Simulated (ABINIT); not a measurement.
# WO3 (P6/mmm): G0W0 with ABINIT, start to end, part 3 of 3

Wanted: ground state, empty states, screening and self-energy for WO3 (P6/mmm).

ABINIT 10.8.3; PBEsol and many-body steps on it, plane waves. Known limits of the many-body steps: not at the basis limit; no spin-orbit coupling; coarse k mesh.

So far. Step 3 (Bands along the symmetry lines): The gap is 0.552 eV, as in the run before at this level. Step 4 (Empty states on the mesh, 3×3×4 mesh, 456 bands): On this mesh the gap is 0.552 eV.

### 5. Screening, 3×3×4 mesh, 302 bands, screening to 116.7 eV

The RPA dielectric matrix is built and inverted for each q.

This step: RPA screening on PBEsol, plane waves, norm-conserving pseudopotentials.

The input, run.abi:

```
acell 3*1.0 Angstrom
rprim 
  7.297999999989 0.000000000003 0.000000000000
  -3.648999999997 6.320253396808 0.000000000000
  0.000000000000 0.000000000000 3.899000000000
ntypat 2
znucl 74 8
natom 12
typat 1 1 1 2 2 2 2 2 2 2 2 2
xred 
  0.500000000000 0.000000000000 0.000000000000
  0.500000000000 0.500000000000 0.000000000000
  0.000000000000 0.500000000000 0.000000000000
  0.500000000000 0.000000000000 0.500000000000
  0.500000000000 0.500000000000 0.500000000000
  0.000000000000 0.500000000000 0.500000000000
  0.212000000000 0.424000000000 0.000000000000
  0.788000000000 0.212000000000 0.000000000000
  0.576000000000 0.788000000000 0.000000000000
  0.788000000000 0.576000000000 0.000000000000
  0.212000000000 0.788000000000 0.000000000000
  0.424000000000 0.212000000000 0.000000000000
pp_dirpath "pseudos"
pseudos "W.upf, O.upf"
ecut 36
ngkpt 3 3 4
nshiftk 1
shiftk 0 0 0
kptopt 1
chksymbreak 0
istwfk *1
occopt 1
irdwfk 1
optdriver 3
nband 302
ecuteps 4.29
inclvkb 2
awtr 1
symchi 1
indata_prefix "in"
outdata_prefix "out"
tmpdata_prefix "tmp"
```

The run is started by

```bash
$ OMP_NUM_THREADS=1 mpirun -n 4 abinit run.abi > log
```

Numbers of over 12 decimals in the logs are rounded to 6 here.

What it wrote:

```text
.Version 10.8.3 of ABINIT. v10.8.2 released Aug 2026.

 Symmetries : space group P6/m m m (#191); Bravais hP (primitive hexag.)
[... echo of the input left out ...]
== DATASET  1 ==================================================================
-   mpi_nproc: 4, omp_nthreads: 1 (-1 if OMP is not activated)

--- !DatasetInfo
iteration_state: {dtset: 1, }
dimensions: {natom: 12, nkpt: 9, mband: 302, nsppol: 1, nspinor: 1, nspden: 1, mpw: 12560, }
cutoff_energies: {ecut:  36.0, pawecutdg:  -1.0, }
electrons: {nelect:   9.60000000E+01, charge:   0.00000000E+00, occopt:   1.00000000E+00, tsmear:   1.00000000E-02, }

 SCREENING: Calculation of the susceptibility and dielectric matrices

 Based on a program developped by R.W. Godby, V. Olevano, G. Onida, and L. Reining.
 Incorporated in ABINIT by V. Olevano, G.-M. Rignanese, and M. Torrent.
.Using double precision arithmetic ; gwpc =  8

[... cell and pseudopotentials left out ...]
--------------------------------------------------------------------------------

 ==== K-mesh for the wavefunctions ====
 Number of points in the irreducible wedge :     9
[... list of points left out ...]
 Together with 24 symmetry operations and time-reversal symmetry
 yields    36 points in the full Brillouin Zone.

 ==== Q-mesh for the screening function ====
 Number of points in the irreducible wedge :     9
[... list of points left out ...]
 Together with 24 symmetry operations and time-reversal symmetry
 yields    36 points in the full Brillouin Zone.

 setmesh: FFT mesh size selected  =    45x   45x   27
          total number of points  =        54675

 vcoul_init : cutoff-mode = AUXILIARY_FUNCTION
 q-points for optical limit:   1
     1)      0.000010    0.000020    0.000030

- screening: taking advantage of time-reversal symmetry
- Maximum band index for partially occupied states nbvw = 48
- Remaining bands to be divided among processors   nbcw = 254
- Number of bands treated by each node ~63

 Number of electrons calculated from density =   96.0000; Expected =   96.0000
 average of density, n =  0.079101
 r_s =    1.4451
 omega_plasma =   27.1298 [eV]

 calculating chi0 at frequencies [eV] :
  1    0.000000E+00    0.000000E+00
  2    0.000000E+00    2.712983E+01

--------------------------------------------------------------------------------
  q-point number  1        q = ( 0.000000, 0.000000, 0.000000) [r.l.u.]
--------------------------------------------------------------------------------
[... chi0 elements left out ...]
 For q-point:  0.000010 0.000020 0.000030
  dielectric constant =  13.2213
  dielectric constant without local fields =  13.8278

  Average fulfillment of the sum rule on Im[epsilon] for q-point    1 :     71.57  [%]
[... wings left out ...]
  q-point number  2        q = ( 0.333333, 0.000000, 0.000000) [r.l.u.]
--------------------------------------------------------------------------------
[... chi0 elements left out ...]
  Average fulfillment of the sum rule on Im[epsilon] for q-point    2 :     79.02  [%]

 [... 7 further q-points ...]
```

The job ended after 22 min (4 MPI ranks of Arm Neoverse V1, shared host; peak memory 5.6 GiB; 89 min of CPU time).

Numbers from this step:

* ε∞ with local fields, on this mesh, along the program's q direction: 13.22
* the same without local fields: 13.83
* plasma frequency: 27.13 eV
* plane waves in the screening matrix: 547

Local fields lower ε∞ by 4 %. On a Γ-centred mesh this coarse the value itself is usually too large, while a short band sum pulls it down.

### 6. Self-energy, 3×3×4 mesh, 302 bands, screening to 116.7 eV

The self-energy is evaluated for the states that the input lists, and the levels follow from it, in one-shot runs by the linearised quasiparticle equation.

This step: G0W0 on PBEsol, plane waves, norm-conserving pseudopotentials.

Changes to run.abi since step 5:

```diff
@@ -33,8 +33,17 @@
 irdwfk 1
-optdriver 3
+optdriver 4
 nband 302
+gwcalctyp 0
+ecutsigx 36
+symsigma 1
+nkptgw 2
+kptgw 
+  0.0000000000 0.0000000000 0.5000000000
+  0.0000000000 0.0000000000 0.0000000000
+bdgw 
+  47 50
+  47 51
 ecuteps 4.29
-inclvkb 2
-awtr 1
-symchi 1
+irdscr 1
+ppmodel 1
 indata_prefix "in"
```

What it wrote:

```text
.Version 10.8.3 of ABINIT. v10.8.2 released Aug 2026.

 Symmetries : space group P6/m m m (#191); Bravais hP (primitive hexag.)
[... echo of the input left out ...]
== DATASET  1 ==================================================================
-   mpi_nproc: 4, omp_nthreads: 1 (-1 if OMP is not activated)

--- !DatasetInfo
iteration_state: {dtset: 1, }
dimensions: {natom: 12, nkpt: 9, mband: 302, nsppol: 1, nspinor: 1, nspden: 1, mpw: 12560, }
cutoff_energies: {ecut:  36.0, pawecutdg:  -1.0, }
electrons: {nelect:   9.60000000E+01, charge:   0.00000000E+00, occopt:   1.00000000E+00, tsmear:   1.00000000E-02, }

 SIGMA: Calculation of the GW corrections

 Based on a program developped by R.W. Godby, V. Olevano, G. Onida, and L. Reining.
 Incorporated in ABINIT by V. Olevano, G.-M. Rignanese, and M. Torrent.
.Using double precision arithmetic ; gwpc =  8

[... cell and pseudopotentials left out ...]
--------------------------------------------------------------------------------

 ==== K-mesh for the wavefunctions ====
 Number of points in the irreducible wedge :     9
[... list of points left out ...]
 Together with 24 symmetry operations and time-reversal symmetry
 yields    36 points in the full Brillouin Zone.

 ==== Q-mesh for screening function ====
 Number of points in the irreducible wedge :     9
[... list of points left out ...]
 Together with 24 symmetry operations and time-reversal symmetry
 yields    36 points in the full Brillouin Zone.

 vcoul_init : cutoff-mode = AUXILIARY_FUNCTION
 q-points for optical limit:   1
     1)      0.000010    0.000020    0.000030
 setmesh: FFT mesh size selected  =    72x   72x   40
          total number of points  =       207360

 Number of electrons calculated from density =   96.0000; Expected =   96.0000
 average of density, n =  0.079101
 r_s =    1.4451
 omega_plasma =   27.1298 [eV]

 === KS Band Gaps ===
  >>>> For spin  1
   Minimum direct gap =   1.4304 [eV], located at k-point      :   0.0000  0.0000  0.0000
   Fundamental gap    =   0.5520 [eV], Top of valence bands at :   0.0000  0.0000  0.5000
                                       Bottom of conduction at :   0.0000  0.0000  0.0000
 SIGMA fundamental parameters:
 PLASMON POLE MODEL  1
 number of plane-waves for SigmaX                12469
 number of plane-waves for SigmaC and W            547
 number of plane-waves for wavefunctions         12469
 number of bands                                   302
 number of independent spin polarizations            1
 number of spinorial components                      1
 number of k-points in IBZ                           9
 number of q-points in IBZ                           9
 number of symmetry operations                      24
 number of k-points in BZ                           36
 number of q-points in BZ                           36
 number of frequencies for dSigma/dE                 9
 frequency step for dSigma/dE [eV]                0.25
 number of omega for Sigma on real axis              0
 max omega for Sigma on real axis  [eV]           0.00
 zcut for avoiding poles [eV]                     0.10

 EPSILON^-1 parameters (SCR file):
 dimension of the eps^-1 matrix on file            547
 dimension of the eps^-1 matrix used               547
 number of plane-waves for wavefunctions         12469
 number of bands                                   302
 number of q-points in IBZ                           9
 number of frequencies                               2
 number of real frequencies                          1
 number of imag frequencies                          1

 matrix elements of self-energy operator (all in [eV])

 Perturbative Calculation

--- !SelfEnergy_ee
iteration_state: {dtset: 1, }
kpoint     : [   0.000,    0.000,    0.500, ]
spin       : 1
KS_gap     :    2.428
QP_gap     :    3.436
Delta_QP_KS:    1.008
data: !SigmaeeData |
     Band     E0 <VxcDFT>   SigX SigC(E0)      Z dSigC/dE  Sig(E)    E-E0       E
       47   2.822 -20.231 -25.162   5.178   0.743  -0.345 -20.048   0.183   3.006
       48   2.822 -20.231 -25.162   5.178   0.743  -0.345 -20.048   0.183   3.006
       49   5.251 -18.524 -13.603  -3.406   0.787  -0.271 -17.332   1.192   6.442
       50   5.251 -18.524 -13.603  -3.406   0.787  -0.271 -17.332   1.192   6.442

--- !SelfEnergy_ee
iteration_state: {dtset: 1, }
kpoint     : [   0.000,    0.000,    0.000, ]
spin       : 1
KS_gap     :    1.430
QP_gap     :    2.345
Delta_QP_KS:    0.914
data: !SigmaeeData |
     Band     E0 <VxcDFT>   SigX SigC(E0)      Z dSigC/dE  Sig(E)    E-E0       E
       47   1.944 -19.687 -24.575   5.016   0.747  -0.339 -19.592   0.095   2.039
       48   1.944 -19.687 -24.575   5.016   0.747  -0.339 -19.592   0.095   2.039
       49   3.374 -16.402 -11.517  -3.630   0.804  -0.243 -15.393   1.009   4.383
       50   3.493 -16.538 -11.548  -3.709   0.804  -0.244 -15.508   1.030   4.524
       51   3.493 -16.538 -11.548  -3.709   0.804  -0.244 -15.508   1.030   4.524

== END DATASET(S) ==============================================================
================================================================================

 -outvars: echo values of variables after computation  --------
           etotal      0.0000000000E+00
            nband         302
             nkpt           9
          spgroup         191
 [... the other variables as echoed above ...]

 Calculation completed.
```

Wall time 95 s (4 MPI ranks); peak memory 3.9 GiB.

This step gave:

```yaml
g0w0_gap_on_the_points_computed: 1.377 eV
starting_gap_on_the_mesh: 0.5521 eV
k_of_the_valence_top: 0, 0, 0.5
k_of_the_conduction_bottom: 0, 0, 0
z_at_the_valence_top: 0.743
z_at_the_conduction_bottom: 0.804
least_direct_g0w0_gap_on_the_computed_points: 2.344 eV
```

The gap on the mesh goes from 0.55 eV to 1.38 eV, a correction of +0.82 eV.

Limits: finite bands, cutoff and mesh; no spin-orbit coupling; coarse k mesh. v1 is the top filled band, c1 the lowest empty one. Levels before and after the correction, in eV, zero at the valence-band top of each column:

```
           conduction bottom  valence top
Kohn-Sham               0.55         0.00
     G0W0               1.38         0.00
```

```
                     level  energy (eV)
Kohn-Sham  (0 0 0.5) v2-v1        0.000
Kohn-Sham  (0 0 0.5) c1-c2        2.428
Kohn-Sham          Γ v2-v1       -0.878
Kohn-Sham             Γ c1        0.552
Kohn-Sham          Γ c2-c3        0.671
     G0W0  (0 0 0.5) v2-v1        0.000
     G0W0  (0 0 0.5) c1-c2        3.436
     G0W0          Γ v2-v1       -0.967
     G0W0             Γ c1        1.377
     G0W0          Γ c2-c3        1.518
```

### 7. Where the time went

Times are wall times on 4 MPI ranks of Arm Neoverse V1, shared host, good to a factor of about two.

```
                          step     time  share  memory (GiB)
                  ground state  3.2 min    5 %          0.58
bands along the symmetry lines  3.6 min    6 %          0.84
      empty states on the mesh   29 min   48 %           1.3
                     screening   22 min   37 %           5.6
                   self-energy     95 s    3 %           3.9
```

### 8. Results

```
PBEsol gap           : 0.55 eV, indirect
G0W0 gap on the mesh : 1.38 eV
GW settings          : 3×3×4 mesh, 302 bands, screening to 116.7 eV, Godby-Needs plasmon pole
known limits         : not at the basis limit; no spin-orbit coupling; coarse k mesh
```

G0W0 moves the gap on the mesh from 0.55 eV to 1.38 eV (+0.82 eV), with Z of 0.74 and 0.80 at the edges. Local fields lower the RPA ε∞ on this mesh from 13.83 to 13.22; a Γ-centred mesh this coarse tends to raise both, most where the direct gap is narrow, while a short band sum lowers them. Only 2 of the mesh's irreducible points were corrected, so a valley elsewhere could overtake. Bands and cutoff are finite, so the gap is not at the basis limit. The miss can reach some tenths of an eV and take either sign; the mesh is an error of its own. In the G0W0 run levels were corrected at 2 k points alone, so a gap called «on the mesh» is the least over those, and an edge elsewhere would be missed. The 3×3×4 mesh is coarse for this cell, which bears on the long-range parts of exchange and screening. The many-body steps are scalar-relativistic: spin-orbit coupling is not in them.

[Paths, hosts, dates, memory and timing lines, banners, echoed tables and standing remarks are left out of the program output.]

[Logs are printed without paths, hosts, clocks, repeated set-up lines and the standing remarks that a program may print on its own settings, such as how far it seeks lower states.]

[Runs of the session that timed out or met a known fault of the program may be left out.]

[Hosts, paths, dates, database ids (printed as entryN), source tags and the programs' standing remarks are cut or masked in the printed files.]

[G0W0 gaps are taken among the corrected bands and points alone; a level outside them can change the order at an edge.]

[Where the unnamed code stands beside ABINIT at settings called matched, ABINIT's density can come from a denser mesh and the files from another edition; pairs whose starting gaps differed by over 0.03 eV were left out, so agreement reads better than it is.]
